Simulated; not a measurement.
# VSO5 (P4/n), small polaron or free hole, part 3 of 3

Question: is an added hole in VSO5 (P4/n) a free carrier or a small polaron? The trial puts it on one O atom. The model is a cell of 56 host atoms; several levels of theory are compared, with their cost.

Plane-wave PAW DFT, PBEsol+U; relaxation of all atoms of a supercell at fixed charge in a uniform background; PAW set soft_1.

So far. Step 2 (Relaxation with the hole, PBEsol+U (7 eV)): The sizes of all changes add to about 0.8 μB, shared by more than 30 atoms in effect: the carrier has spread out. Step 4 (States in the gap, PBEsol+U (7 eV)): Under PBEsol+U (7 eV) at the zone centre alone, the highest filled state is spin up, spread over 34 of 56 atoms, and the lowest empty one, 0.11 eV above it, is spin down, spread over 34 of 56 atoms.

### Step 4. States in the gap, PBEsol+U (7 eV) (continued)

Level of this step: plane-wave PAW DFT, PBEsol+U; single point of a supercell at fixed charge in a uniform background; PAW set soft_1.

Electrostatic potential energy in the ab plane at fractional z = 0.358, through the centre, with atoms of V and O within 0.45 Å of it. With pseudopotentials it is smooth inside the atoms' cores, unlike the true potential.

Ten even steps from '0' (-37 eV) to '9' (12 eV), each cell a mean:
```
6411599998656689999999986
7200399994004889999999988
8511488882004899999999999
9976765675237999998899999
9998510157789999973379999
9998400037999999940049999
9998400048999999951159999
8546742468999999987689999
5102787763379999999999999
4002899830038899999999998
6336999940036789999999987
5689999985455677899999976
6789999999876521389999755
7899999999988600169997202
7999999999999721278885101
9999998999999986775576214
9999953589999998730037889
9999710279999998610016899
9999831389999998620026899
9999976799999745753357899
9999999999998201587774358
8899999999987101599961016
7789999999886424899972015
5678999999875678999996456
```
Columns run along a (8.9 Å; values clipped at the 3rd and 97th percentile), rows up along b (8.9 Å). Atoms in or near the plane, at fractional coordinates: V at (0.25, 0.75), V at (0.75, 0.25), O at (0.25, 0.25), O at (0.75, 0.75), O at (0.39, 0.58), O at (0.89, 0.08), O at (0.08, 0.61), O at (0.58, 0.11), O at (0.42, 0.89), O at (0.92, 0.39), O at (0.11, 0.92), O at (0.61, 0.42).

Uncorrected and at zero smearing, the relaxed cell lies 0.05 eV below the carrier in the undistorted cell.

No level is given here: the program refused to align this charged cell with the host.

### Step 5. Relaxing again with PBEsol+U (4 eV)

U goes from 7.0 to 4.0 eV, from the same distorted start, to see how the trapping follows it.

Contents of qp1_M1_trap.U4relax/input.yaml:

```yaml
crystal:
  lattice:
    - [6.27561682, 6.27561682, 0.0]
    - [-6.27561682, 6.27561682, 0.0]
    - [0.0, 0.0, 8.0968305]
  atoms:
    - { symbol: V, position: [0.25, 0.75, 0.309734], spin: 1.0 }
    - { symbol: V, position: [0.75, 0.25, 0.309734], spin: 1.0 }
[... 3 atom lines left out ...]
    - { symbol: S, position: [0.485021, 0.510517, 0.235674] }
[... 5 atom lines left out ...]
    - { symbol: O, position: [0.576475, 0.611719, 0.142441] }
[... 4 atom lines left out ...]
    - { symbol: O, position: [0.423525, 0.388281, 0.142441] }
[... 3 atom lines left out ...]
    - { symbol: O, position: [0.388281, 0.576475, 0.35756] }
[... 6 atom lines left out ...]
    - { symbol: O, position: [0.611719, 0.423525, 0.35756], spin: 1.0 }
[... 27 atom lines left out ...]
    - { symbol: O, position: [0.611719, 0.423525, 0.85756] }
  host:
    repeats: [1, 1, 2]
    atoms:
      - { symbol: V, position: [0.25, 0.75, 0.619468], spin: 1.0 }
      - { symbol: V, position: [0.75, 0.25, 0.619468], spin: 1.0 }
      # ... 26 more atoms of the perfect host
total_charge: 1
basis:
  ecutwfc: 420
  xc_grid: 2
hamiltonian:
  xc: pbesol
  hubbard:
    sites: [{ species: V, l: d, u_eff: 4.0 }]
    projectors: ortho-atomic
  pseudopotentials: { kind: paw, paw: { folder: soft_1 }, xc_functional: pbe }
kpoints:
  mp_grid: { grid: [1, 1, 1] }
magnetization:
  spin_polarized: true
  initial_magnetization: 1
  spin_locking: { lock_magnetization: hard }
scf:
  occupations: { method: fixed }
  max_iter: 80
output:
  forces: true
  charged_corrections:
    epsilon: [3.6, 3.6, 3.26]
    static_epsilon: [8.35, 8.35, 4.3]
    defect_position: [0.611719, 0.423525, 0.35756]
relax:
  f_tol: 0.025
  max_steps: 60
  random_displacement: { amplitude: 0.02, seed: 8746 }
checkpoint:
  write: "../qp1_M1_trap.U4relax.run"
  compress: false
  write_wavefunctions: true
  write_every: 100000
```

Command:

```console
$ dft run input.yaml --threads 4 --pin off --max-ram 9420MiB --backend cpu --events-out ev --progress --plain --runs-dir out
```

The job ended after 74 s (4 threads of Intel Xeon Platinum 8488C (Sapphire Rapids), shared host; peak memory 1.3 GiB).

The relaxation took 10 steps and gained 1.82 eV from the distorted start.

From the single point at the end of this step. Largest changes of the moments: 0.72 μB on V4, -0.13 μB on O14 and -0.01 μB on O42. The sizes of all changes add to about 0.9 μB, shared by 1.5 atoms in effect, 95 % of it within 3.2 Å of the largest: the carrier is localised, 3.5 Å from the trial site.

### Step 6. Relaxing again with PBEsol+U (3 eV)

U goes from 4.0 to 3.0 eV, from the same distorted start, to see how the trapping follows it.

qp1_M1_trap.U3relax/input.yaml, as its differences from qp1_M1_trap.U4relax/input.yaml of step 5:

```diff
@@ -33,3 +33,3 @@
   hubbard:
-    sites: [{ species: V, l: d, u_eff: 4.0 }]
+    sites: [{ species: V, l: d, u_eff: 3.0 }]
     projectors: ortho-atomic
@@ -56,3 +56,3 @@
 checkpoint:
-  write: "../qp1_M1_trap.U4relax.run"
+  write: "../qp1_M1_trap.U3relax.run"
   compress: false
```

It took 88 s on 4 threads; peak memory 1.3 GiB.

The relaxation took 12 steps and gained 1.81 eV from the distorted start.

From the single point at the end of this step. Largest changes of the moments: 0.71 μB on V31, -0.12 μB on O41 and -0.01 μB on O13. The sizes of all changes add to about 0.9 μB, shared by 1.5 atoms in effect, 96 % of it within 3.2 Å of the largest: the carrier is localised, 4.4 Å from the trial site.

No level is given here: it was not placed, or its alignment, its sampling or the host's magnetic order did not stand the tests.

### Step 7. All levels of theory side by side

| level of theory | atoms | gap (eV) | atoms that share the moment | localised | energy against the free hole (eV) | Koopmans miss (eV) | time for the trial state |
| --- | --- | --- | --- | --- | --- | --- | --- |
| PBEsol+U (7 eV) | relaxed | - | more than 30 | no | - | - | 63 s |
| PBEsol+U (4 eV) | relaxed | 2.71 | 1.5 | yes | -0.24 | -0.01 | 85 s |
| PBEsol+U (3 eV) | relaxed | - | 1.5 | yes | - | - | 99 s |

### Step 8. Outcome

```json
{
  "carrier localised (PBEsol+U (7 eV))": "no",
  "carrier localised (PBEsol+U (4 eV))": "yes",
  "carrier localised (PBEsol+U (3 eV))": "yes",
  "energy of the hole against its band edge (PBEsol+U (4 eV))": "-0.24 eV"
}
```

What this shows: With PBEsol+U (4 eV) the hole is localised, mostly on V4, and lies 0.24 eV below the free carrier: bound at this level, by a margin within the error of sampling and correction. That is 3.5 Å from the trial site: the carrier left it and was trapped elsewhere. The answer hangs on the method: localised after relaxing with PBEsol+U (4 eV) and PBEsol+U (3 eV), spread with PBEsol+U (7 eV). The Koopmans misses (0.01 eV with PBEsol+U (4 eV)) allow no firm verdict on self-interaction, since the alignment is centred on the trial site, which the carrier left. The host's magnetic order was assumed (antiferromagnetic in the unit cell, high spin) and need not be the ground state. The total moment is locked, so a carrier of the other spin direction was not tried. The point with the carrier in the undistorted cell ran without the search for lower states. One trial site was relaxed, so another site or form can lie lower. What this leaves open: sampling at the zone centre alone can move energies of charged and open-shell states by tenths of an eV or more in cells of this size; the images are only 8.1 Å apart; gap and trapping depend on the U chosen (V d 4.0 eV).

[Logs are printed without paths, hosts, clocks, repeated set-up lines and the standing remarks that a program may print on its own settings, such as how far it seeks lower states.]

[Hosts, paths, dates, database ids (printed as entryN), source tags and the programs' standing remarks are cut or masked in the printed files.]

[For some hosts the program warned that the k-mesh of the response run may be too coarse for force constants and the static dielectric constant; such warnings are not shown here.]
